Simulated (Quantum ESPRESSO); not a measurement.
# O K ELNES/XANES of Gd2TeO2 (I4/mmm) from DFT, part 2 of 3

Aim: the near-edge shape at the O K edge of Gd2TeO2 (I4/mmm), and what the core hole does to it.

Quantum ESPRESSO 7.5; X-ray absorption near-edge structure, plane-wave PAW LDA, one-electron final states by a Lanczos continued fraction.

So far. Step 2 (The field without a hole): The mesh shows a gap of 1.27 eV, so the hole is first treated in a charged cell, without the excited electron. Step 3 (Spectrum without a core hole, O atom 4): Main maxima below 24 eV (height): 2.6 eV (1.51), 5.1 eV (1.97), 5.9 eV (1.84), 9.4 eV (1.03), 11.0 eV (1.30) and 13.7 eV (0.94). A K edge sees empty p states on the absorber.

**6. The atom with a core hole**

Level of this step: all-electron atom with a core hole and its PAW potential, LDA, scalar-relativistic (Quantum ESPRESSO).

The final state has one core electron fewer, so a PAW data set is made for an atom with that hole.

O.lda-n-kjpaw-1sch.ld1.in reads:

```
&input
   title='O', zed=8., rel=1, iswitch=3, dft='PZ',
   config='1s1 2s2 2p5'
/
&inputp
   file_pseudopw='O.lda-n-kjpaw-1sch.UPF', author='',
   lpaw=.true.,
   pseudotype=3,
   lloc=-1,
   rcloc=1.1,
   which_augfun='PSQ',
   rmatch_augfun_nc=.true.,
   nlcc=.true.,
   new_core_ps=.true.,
   rcore=0.7,
   tm=.true.,
   zval=7,
   lgipaw_reconstruction=.true., use_paw_as_gipaw=.true.
/
4
2S  1  0  2.00  0.00  1.00  1.30  0.0
2S  1  0  0.00  1.00  1.00  1.30  0.0
2P  2  1  5.00  0.00  0.90  1.35  0.0
2P  2  1  0.00  0.05  0.90  1.35  0.0
```

Run with:

```console
$ ld1.x < O.lda-n-kjpaw-1sch.ld1.in > O.lda-n-kjpaw-1sch.ld1.out
```

Log:

```text
     [... banner and references ...]
PAW data will be used for GIPAW calculation
     --------------------------- All-electron run ----------------------------

     O
     scalar relativistic calculation

     atomic number is  8.00
     dft =PZ   lsd =0 sic =0 latt =0  beta=0.20 tr2=1.0E-14
     Exchange-correlation= PZ
                           (   1   1   0   0   0   0   0)
     mesh =1095 r(mesh) =  99.04343 a.u. xmin = -7.00 dx = 0.01250
     1 Ry =  13.60569312 eV, c = 137.03599908

     n l     nl                  e(Ry)          e(Ha)          e(eV)
     1 0     1S 1( 1.00)       -41.9355       -20.9678      -570.5619
     2 0     2S 1( 2.00)        -1.9275        -0.9637       -26.2246
     2 1     2P 1( 5.00)        -0.8665        -0.4332       -11.7888

     final scf error:  4.0E-15 reached in  24 iterations

     Etot =    -110.050736 Ry,     -55.025368 Ha,   -1497.316544 eV

     Ekin =     109.503055 Ry,      54.751527 Ha,    1489.864957 eV
     Encl =    -270.735536 Ry,    -135.367768 Ha,   -3683.544616 eV
     Eh   =      63.959833 Ry,      31.979916 Ha,     870.217855 eV
     Exc  =     -12.778088 Ry,      -6.389044 Ha,    -173.854739 eV

     normalization and overlap integrals

     s(1S/1S) =  1.000000  <r> =   0.1934  <r2> =    0.0503  r(max) =   0.1266
     s(1S/2S) = -0.000240
     s(2S/2S) =  1.000000  <r> =   1.0741  <r2> =    1.4086  r(max) =   0.8151
     s(2P/2P) =  1.000000  <r> =   1.0981  <r2> =    1.6070  r(max) =   0.7104

     ------------------------ End of All-electron run ------------------------

     --------------------- Generating PAW atomic setup --------------------

      Generating local potential from pseudized AE potential:
      Matching radius rcloc =   1.1000

[...]
(   1   1   0   0   0   0   0)
     mesh =1095 r(mesh) =  99.04343 a.u. xmin = -7.00 dx = 0.01250
     1 Ry =  13.60569312 eV, c = 137.03599908

     n l     nl                  e(Ry)          e(Ha)          e(eV)
[...]
final scf error:  4.0E-15 reached in  24 iterations

     Etot =    -110.050736 Ry,     -55.025368 Ha,   -1497.316544 eV

     Ekin =     109.503055 Ry,      54.751527 Ha,    1489.864957 eV
     Encl =    -270.735536 Ry,    -135.367768 Ha,   -3683.544616 eV
     Eh   =      63.959833 Ry,      31.979916 Ha,     870.217855 eV
     Exc  =     -12.778088 Ry,      -6.389044 Ha,    -173.854739 eV

     normalization and overlap integrals

     s(1S/1S) =  1.000000  <r> =   0.1934  <r2> =    0.0503  r(max) =   0.1266
     s(1S/2S) = -0.000240
     s(2S/2S) =  1.000000  <r> =   1.0741  <r2> =    1.4086  r(max) =   0.8151
     s(2P/2P) =  1.000000  <r> =   1.0981  <r2> =    1.6070  r(max) =   0.7104

     ------------------------ End of All-electron run ------------------------

     ---------------------- Testing the pseudopotential ----------------------

     O
     scalar relativistic calculation

     atomic number is  8.00   valence charge is  7.00
     dft = SLA  PZ   NOGX NOGC   lsd =0 sic =0 latt =0  beta=0.20 tr2=1.0E-14
     mesh =1095 r(mesh) =  99.04343 xmin = -7.00 dx = 0.01250

     n l     nl             e AE (Ry)        e PS (Ry)    De AE-PS (Ry)
     1 0     2S   1( 2.00)       -1.92747       -1.92748        0.00000
     2 1     2P   1( 5.00)       -0.86646       -0.86647        0.00001

     eps = 5.9E-18  iter =  4

     Etot =    -110.050736 Ry,     -55.025368 Ha,   -1497.316544 eV
     Etotps =   -50.907907 Ry,     -25.453954 Ha,    -692.637362 eV

     Ekin =      48.297585 Ry,      24.148792 Ha,     657.122117 eV
     Encl =    -128.150435 Ry,     -64.075217 Ha,   -1743.575486 eV
     Ehrt =      41.723026 Ry,      20.861513 Ha,     567.670689 eV
     Ecxc =     -12.778083 Ry,      -6.389042 Ha,    -173.854681 eV
     (Ecc =      -0.066544 Ry,      -0.033272 Ha,      -0.905381 eV)

     ---------------------- End of pseudopotential test ----------------------
```

It took 1 s on 1 MPI rank of Intel Xeon Platinum 8488C (Sapphire Rapids), shared host; peak memory 0.12 GiB.

Removing the core electron and adding it to the valence shell costs the free atom 530.6 eV.

**7. Supercell with FCH, O atom 4**

The holes are 5.6 Å apart. The excited electron is left out and a uniform background balances the charge.

scf.in reads:

```
&control
   calculation='scf', prefix='x', pseudo_dir='../pp', outdir='tmp', tprnfor=.true.
/
&system
   ibrav=0, nat=10, ntyp=4, nbnd=44
   ecutwfc=50, ecutrho=360
   occupations='fixed'
   tot_charge=1
/
&electrons
   conv_thr=1.0e-07, electron_maxstep=120
   mixing_beta=0.5
/
ATOMIC_SPECIES
Gd 1.0 Gd.lda-spdn-kjpaw.UPF
Te 1.0 Te.lda-n-kjpaw.UPF
O0 1.0 O.lda-n-kjpaw-1sch.UPF
O 1.0 O.lda-n-kjpaw.UPF
CELL_PARAMETERS angstrom
  3.96200000 -3.96200000 0.00000000
  3.96200000 3.96200000 0.00000000
  -1.98100000 1.98100000 6.26600000
ATOMIC_POSITIONS crystal
Gd   0.66067000 0.00000000 0.32134000
Gd   0.16067000 0.50000000 0.32134000
Gd   0.33933000 0.00000000 0.67866000
Gd   0.83933000 0.50000000 0.67866000
Te   0.00000000 0.00000000 0.00000000
Te   0.50000000 0.50000000 0.00000000
O0   0.00000000 0.25000000 0.50000000
O    0.50000000 0.75000000 0.50000000
O    0.50000000 0.25000000 0.50000000
O    0.00000000 0.75000000 0.50000000
K_POINTS automatic
4 3 4 0 0 0
```

Run with:

```console
$ OMP_NUM_THREADS=1 mpirun --oversubscribe --bind-to none -np 4 pw.x -nk 4 -in scf.in > scf.out
```

Log:

```text
     [... banner and references ...]
[banner, memory and clock lines left out]
using ibrav=0 with symmetry is DISCOURAGED, use correct ibrav instead

     G-vector sticks info

     bravais-lattice index     =            0
     lattice parameter (alat)  =      10.5884  a.u.
     unit-cell volume          =    1327.5348 (a.u.)^3
     number of atoms/cell      =           10
     number of atomic types    =            4
     number of electrons       =        80.00
     number of Kohn-Sham states=           44
     kinetic-energy cutoff     =      50.0000  Ry
     charge density cutoff     =     360.0000  Ry
     scf convergence threshold =      1.0E-07
     mixing beta               =       0.5000
     number of iterations used =            8  plain     mixing
     Exchange-correlation= SLA  PZ   NOGX NOGC
                           (   1   1   0   0   0   0   0)

     celldm(1)=  10.588351  celldm(2)=   0.000000  celldm(3)=   0.000000
     celldm(4)=   0.000000  celldm(5)=   0.000000  celldm(6)=   0.000000

     crystal axes: (cart. coord. in units of alat)
               a(1) = (   0.707107  -0.707107   0.000000 )
               a(2) = (   0.707107   0.707107   0.000000 )
               a(3) = (  -0.353553   0.353553   1.118307 )

     reciprocal axes: (cart. coord. in units 2 pi/alat)
               b(1) = (  0.707107 -0.707107  0.447105 )
               b(2) = (  0.707107  0.707107 -0.000000 )
               b(3) = ( -0.000000  0.000000  0.894209 )

     PseudoPot. #1 for Gd:     Pseudo is Projector augmented-wave + core cor, Zval = 11.0

     PseudoPot. #2 for Te:     Pseudo is Projector augmented-wave + core cor, Zval =  6.0

     ../pp/O.lda-n-kjpaw-1sch.UPF
[...]
ethr =  7.14E-10,  avg # of iterations =  2.1

     total energy              =   -3045.99923295 Ry
     estimated scf accuracy    <       0.00000034 Ry

     iteration # 15     ecut=    50.00 Ry     beta= 0.50
     Davidson diagonalization with overlap
     ethr =  4.22E-10,  avg # of iterations =  4.0

     End of self-consistent calculation

          k = 0.0000 0.0000 0.0000 (  7927 PWs)   bands (ev):

   -34.1680 -34.1125 -34.1101 -34.0961 -14.5425 -12.8230 -12.6420 -12.0216
   -11.9974 -11.8749 -11.8440 -11.8064 -11.6930 -11.6361 -11.6095 -11.6084
   -10.7658  -7.6744  -6.9123  -6.6493  -0.6970   0.1562   1.1028   1.1532
     1.1759   4.5465   4.7582   4.9113   5.6826   5.7120   5.9332   6.5699
     6.8123   6.8183   6.8229   7.0003   8.4128   8.6802   9.6024   9.6165
    11.0574  11.7161  12.3483  12.7389

     [... bands of 13 further k-points ...]

     highest occupied, lowest unoccupied level (ev):     9.6819   11.0545

!    total energy              =   -3045.99923301 Ry
     total all-electron energy =   -117827.727142 Ry
     estimated scf accuracy    <          9.9E-09 Ry

     The total energy is the sum of the following terms:
     one-electron contribution =    -175.92344274 Ry
     hartree contribution      =     133.37755590 Ry
     xc contribution           =    -314.32299761 Ry
     ewald contribution        =    -333.52827970 Ry
     one-center paw contrib.   =   -2355.60206886 Ry

     convergence has been achieved in  15 iterations

     Forces acting on atoms (cartesian axes, Ry/au):

     atom    1 type  1   force =    -0.06964269    0.00107229   -0.00117128
     atom    2 type  1   force =     0.06964269   -0.00107229   -0.00117128
     atom    3 type  1   force =     0.00107229   -0.06964269    0.00117128
[...]
atom    9 type  4   force =     0.00000000    0.00000000    0.00000000
     atom   10 type  4   force =     0.00000000    0.00000000    0.00000000

     Total force =     0.139331     Total SCF correction =     0.000175

     XML data file, charge density, pseudopotentials, collected wavefunctions
```

The job ended after 47 s (4 MPI ranks; peak memory 0.3 GiB; 3.1 min of CPU time).

Energy with the hole: -1603127.897 eV, cores included.

**8. Spectrum with FCH, O atom 4**

The Lanczos recursion gives the spectrum without computing empty bands; each polarisation needs a run of its own on the full k mesh. xe0 is set between filled and empty states, and states below it are cut. The file of filecore holds the core orbital, taken from the hole-free data set.

xspectra.in reads:

```
&input_xspectra
   calculation='xanes_dipole', edge='K'
   prefix='x', outdir='tmp', xiabs=3, xe0=10.3682
   xonly_plot=.false., x_save_file='xanes.sav'
   xniter=3000, xcheck_conv=20, xerror=0.005
   xcoordcrys=.false., xepsilon(1)=1, xepsilon(2)=0, xepsilon(3)=0
/
&plot
   xnepoint=413, xemin=-10, xemax=45, terminator=.true., cut_occ_states=.true.
   xgamma=0.4
/
&pseudos
   filecore='../O.wfc'
/
&cut_occ
   cut_desmooth=0.1, cut_stepl=0.05, cut_stepu=0.05, cut_ierror=1e-5
/
5 4 5 0 0 0
```

xspectra_1.in, as its differences from xspectra.in of step 8:

```diff
@@ -5,3 +5,3 @@
    xniter=3000, xcheck_conv=20, xerror=0.005
-   xcoordcrys=.false., xepsilon(1)=1, xepsilon(2)=0, xepsilon(3)=0
+   xcoordcrys=.false., xepsilon(1)=0, xepsilon(2)=0, xepsilon(3)=1
 /
```

Run with:

```console
$ OMP_NUM_THREADS=1 mpirun --oversubscribe --bind-to none -np 4 xspectra.x -nk 4 -in xspectra.in > xspectra.out
```

Log:

```text
     [... banner and references ...]
Reading input_file

     calculation: xanes_dipole

     xepsilon  [cartesian coordinates]:   1.000000   0.000000   0.000000

     xonly_plot: FALSE
        => complete calculation: Lanczos + spectrum plot

     filecore (core-wavefunction file): ../O.wfc

     main plot parameters:
        cut_occ_states: TRUE
        gamma_mode:  constant
        -> using xgamma [eV]:  0.40
        xemin [eV]: -10.00
        xemax [eV]:  45.00
        xnepoint:  413
        xe0 [eV]:  10.368200 (energy zero read in input file)

     WARNING: variable ef_r is obsolete

                      Reading SCF save directory: x.save

     tmp/x.save/

     Exchange-correlation= PZ
                           (   1   1   0   0   0   0   0)

     G-vector sticks info

                           Getting the Fermi energy

     From SCF save directory:
        ehomo [eV]:    9.6819 (highest occupied level)
        elumo [eV]:   11.0545 (lowest occupied level)
        ef    [eV]:    9.6819

     -> ef (in eV) will be written in x_save_file

                           Energy zero of the spectrum

     -> ef will NOT be used as energy zero of the spectrum
       (because xe0 read in input file)

     G-vector sticks info

     bravais-lattice index     =            0
     lattice parameter (alat)  =      10.5884  a.u.
     unit-cell volume          =    1327.5348 (a.u.)^3
     number of atoms/cell      =           10
     number of atomic types    =            4
     number of electrons       =        80.00
     number of Kohn-Sham states=           44
     kinetic-energy cutoff     =      50.0000  Ry
     charge density cutoff     =     360.0000  Ry
     Exchange-correlation= PZ
                           (   1   1   0   0   0   0   0)

     celldm(1)=  10.588351  celldm(2)=   0.000000  celldm(3)=   0.000000
     celldm(4)=   0.000000  celldm(5)=   0.000000  celldm(6)=   0.000000

     crystal axes: (cart. coord. in units of alat)
               a(1) = (   0.707107  -0.707107   0.000000 )
               a(2) = (   0.707107   0.707107   0.000000 )
               a(3) = (  -0.353553   0.353553   1.118307 )

     reciprocal axes: (cart. coord. in units 2 pi/alat)
               b(1) = (  0.707107 -0.707107  0.447105 )
               b(2) = (  0.707107  0.707107 -0.000000 )
               b(3) = ( -0.000000  0.000000  0.894209 )

     PseudoPot. #1 for Gd:     Pseudo is Projector augmented-wave + core cor, Zval = 11.0

     PseudoPot. #2 for Te:     Pseudo is Projector augmented-wave + core cor, Zval =  6.0

     ../pp/O.lda-n-kjpaw-1sch.UPF
     Pseudo is Projector augmented-wave + core cor, Zval =  7.0
     Shape of augmentation charge: PSQ
     Using radial grid of 1095 points,  4 beta functions with:
                l(1) =   0
                l(2) =   0
                l(3) =   1
                l(4) =   1
     Q(r) pseudized with 0 coefficients

     ../pp/O.lda-n-kjpaw.UPF
     Pseudo is Projector augmented-wave + core cor, Zval =  6.0
     Shape of augmentation charge: PSQ
     Using radial grid of 1095 points,  4 beta functions with:
                l(1) =   0
                l(2) =   0
                l(3) =   1
                l(4) =   1
     Q(r) pseudized with 0 coefficients

     atomic species   valence    mass     pseudopotential
     Gd               11.00     1.00000     Gd( 1.00)
     Te                6.00     1.00000     Te( 1.00)
     O0                7.00     1.00000     O ( 1.00)
     O                 6.00     1.00000     O ( 1.00)

      4 Sym. Ops. (no inversion) found

   Cartesian axes

     site n.     atom                  positions (alat units)
         1        Gd     tau(   1) = (   0.3535534  -0.3535534   0.3593567  )
         2        Gd     tau(   2) = (   0.3535534   0.3535534   0.3593567  )
         3        Gd     tau(   3) = (   0.0000000  -0.0000000   0.7589500  )
         4        Gd     tau(   4) = (   0.7071068  -0.0000000   0.7589500  )
         5        Te     tau(   5) = (   0.0000000   0.0000000   0.0000000  )
         6        Te     tau(   6) = (   0.7071068   0.0000000   0.0000000  )
         7        O0     tau(   7) = (   0.0000000   0.3535534   0.5591533  )
         8        O      tau(   8) = (   0.7071068   0.3535534   0.5591533  )
         9        O      tau(   9) = (   0.3535534   0.0000000   0.5591533  )
        10        O      tau(  10) = (   0.3535534   0.7071068   0.5591533  )

     number of k points=   100

     Number of k-points >= 100: set verbosity='high' to print them.

     Dense  grid:   153103 G-vectors     FFT dimensions: (  64,  64,  80)

     Smooth grid:    63421 G-vectors     FFT dimensions: (  48,  48,  60)

     The potential is recalculated from file :
     tmp/x.save/charge-density

     Starting wfcs are   76 atomic wfcs
     Checking if some PAW data can be deallocated...

               Reading core wavefunction file for the absorbing atom

     ../O.wfc successfully read

                              Attributing the PAW radii
                     for the absorbing atom [units: Bohr radius]

        PAW proj 1: r_paw(l= 0)= 1.95  (1.5*r_cut)
        PAW proj 2: r_paw(l= 0)= 1.95  (1.5*r_cut)
        PAW proj 3: r_paw(l= 1)= 2.03  (1.5*r_cut)
        PAW proj 4: r_paw(l= 1)= 2.03  (1.5*r_cut)

        NB: The calculation will not necessary use all these r_paw values.
            - For a edge in the electric-dipole approximation,
              only the r_paw(l=1) values are used.
            - For a K edge in the electric-quadrupole approximation,
              only the r_paw(l=2) values are used.

            - For a L2 or L3 edge in the electric-quadrupole approximation,

              all projectors (s, p and d) are used.

                          Starting XANES calculation
                     in the electric dipole approximation

     Method of calculation based on the Lanczos recursion algorithm
        - STEP 1: Construction of a kpoint-dependent Lanczos basis,
          in which the Hamiltonian is tridiagonal (each 'iter'
          corresponds to the calculation of one more Lanczos vector)
        - STEP 2: Calculation of the cross-section as a continued fraction
          averaged over the k-points.

     ... Begin STEP 1 ...

        Radial transition matrix element(s) used in the calculation of the
        initial vector of the Lanczos basis (|tilde{phi}_abs> normalized)
        | For PAW proj. (l=1) #1: radial matrix element =   0.161351071
        | For PAW proj. (l=1) #2: radial matrix element =   0.207521030

NB: the    25 k-point are not all listed below because npool=  4
        |-------------------------------------------------------------
        ! k-point #     1:  ( 0.0000,  0.0000,  0.0000),  0.0200,   1
        |-------------------------------------------------------------
 okvan= T
        |   Norm of the initial Lanczos vector: 0.11106578E+00
        |   Estimated error at iter     20:   1.00527536
        |   Estimated error at iter     40:   0.52419753
        |   Estimated error at iter     60:   0.10850594
        |   Estimated error at iter     80:   0.11925237
        |   Estimated error at iter    100:   0.06751666
[...]
!   => CONVERGED at iter    340 with error=  0.00415419
        |-------------------------------------------------------------
        ! k-point #     2:  ( 0.0000,  0.0000,  0.1788),  0.0200,   1
        |-------------------------------------------------------------
 okvan= T
        |   Norm of the initial Lanczos vector: 0.11106129E+00
[...]
!   => CONVERGED at iter    380 with error=  0.00211344
        |-------------------------------------------------------------
     [... 22 further k-points ...]
        ! k-point #    25:  ( 0.1414, -0.1414,  0.8048),  0.0200,   1
        |-------------------------------------------------------------
 okvan= T
        |   Norm of the initial Lanczos vector: 0.11106045E+00
[...]
|   Estimated error at iter    420:   0.00598680
        |   Estimated error at iter    440:   0.00776319
        |   Estimated error at iter    460:   0.00630092
        !   => CONVERGED at iter    480 with error=  0.00383601

     Results of STEP 1 successfully written in x_save_file
     x_save_file name:
     ->  xanes.sav
     x_save_file version:  2

     ... End STEP 1 ...

     ... Begin STEP 2 ...

     The spectrum is calculated using the following parameters:
        xe0 [eV]:   10.3682
        the occupied states are elimintate from the spectrum
        xemin [eV]: -10.00
        xemax [eV]:  45.00
        xnepoint:  413
        constant broadening parameter [eV]:    0.400
        Core level energy [eV]:  -543.1
         (from electron binding energy of neutral atoms in X-ray data booklet)

     Cross-section successfully written in xanes.dat

     ... End STEP 2 ...

                                END JOB XSpectra
```

Elapsed: 3.5 min, on 4 MPI ranks; peak memory 0.22 GiB; 14 min of CPU time.

The O K spectrum, O atom 4, full core hole (charged cell) (energy from the lowest empty level; intensity scaled to a mean of 1 over the first 20 eV; the points at xe0, where the cut of filled states can leave a spike, are interpolated; polarised curves are means over the symmetry-equivalent atoms):

```tsv
E (eV)	isotropic	ε ⊥ c	ε ∥ c
-2.0	0.06	0.06	0.07
-1.0	0.10	0.09	0.13
0.0	0.26	0.22	0.34
1.0	0.89	0.62	1.43
2.0	1.76	1.88	1.52
3.0	1.51	1.35	1.84
4.0	1.70	1.76	1.59
5.0	1.55	1.58	1.48
6.0	1.10	1.13	1.04
7.0	0.70	0.65	0.78
8.0	0.77	0.82	0.66
9.0	1.09	1.39	0.50
10.0	1.10	1.30	0.71
11.0	1.19	1.21	1.14
12.0	0.77	0.75	0.81
13.0	0.89	0.99	0.69
14.0	0.84	0.90	0.71
15.0	0.82	0.78	0.90
16.0	0.73	0.68	0.82
17.0	0.77	0.70	0.92
18.0	0.77	0.72	0.86
19.0	0.64	0.60	0.73
20.0	0.66	0.64	0.70
21.0	0.72	0.61	0.93
22.0	0.80	0.69	1.02
23.0	0.82	0.79	0.86
24.0	0.73	0.73	0.73
25.0	0.70	0.67	0.75
26.0	0.77	0.72	0.85
27.0	0.89	0.89	0.89
28.0	0.75	0.75	0.76
29.0	0.74	0.78	0.66
30.0	0.70	0.77	0.54
31.0	0.65	0.70	0.53
32.0	0.60	0.67	0.46
```

Main maxima below 24 eV (height): 2.1 eV (1.79), 3.1 eV (1.52), 4.4 eV (1.98), 8.9 eV (1.09), 10.5 eV (1.35) and 13.3 eV (0.92). 

The hole costs E(hole) − E(ground) = 523.53 eV, and the lowest empty level of the hole cell lies at 11.05 eV, which puts the zero at 534.58 eV. One term is added: -8.83 eV, since the hole is spin-paired here and a spin-polarised one costs that much less in the free atom (computed apart). The photon energy is then 525.75 eV. The functional and the charged cell's background leave an error in such absolute values: in the free atom LDA prices this hole 4.1 eV below PBE (computed apart), and PBE is itself good to a few eV.

(Continued in part 3 of 3.)

[Banner, clock and machine lines of the logs are left out without a mark of their own.]

[Logs are printed without paths, hosts, clocks, repeated set-up lines and the standing remarks that a program may print on its own settings, such as how far it seeks lower states.]

[Hosts, paths, dates, database ids (printed as entryN), source tags and the programs' standing remarks are cut or masked in the printed files.]

[Lists of maxima count a maximum above −3 eV only where it reaches 4 % of the highest in the window and stands out from its surroundings by 2 % of it (1.5 % where it reaches 55 %); shoulders and weaker maxima are passed over, and of the rest the first, up to two pre-edge ones and the few strongest are named.]
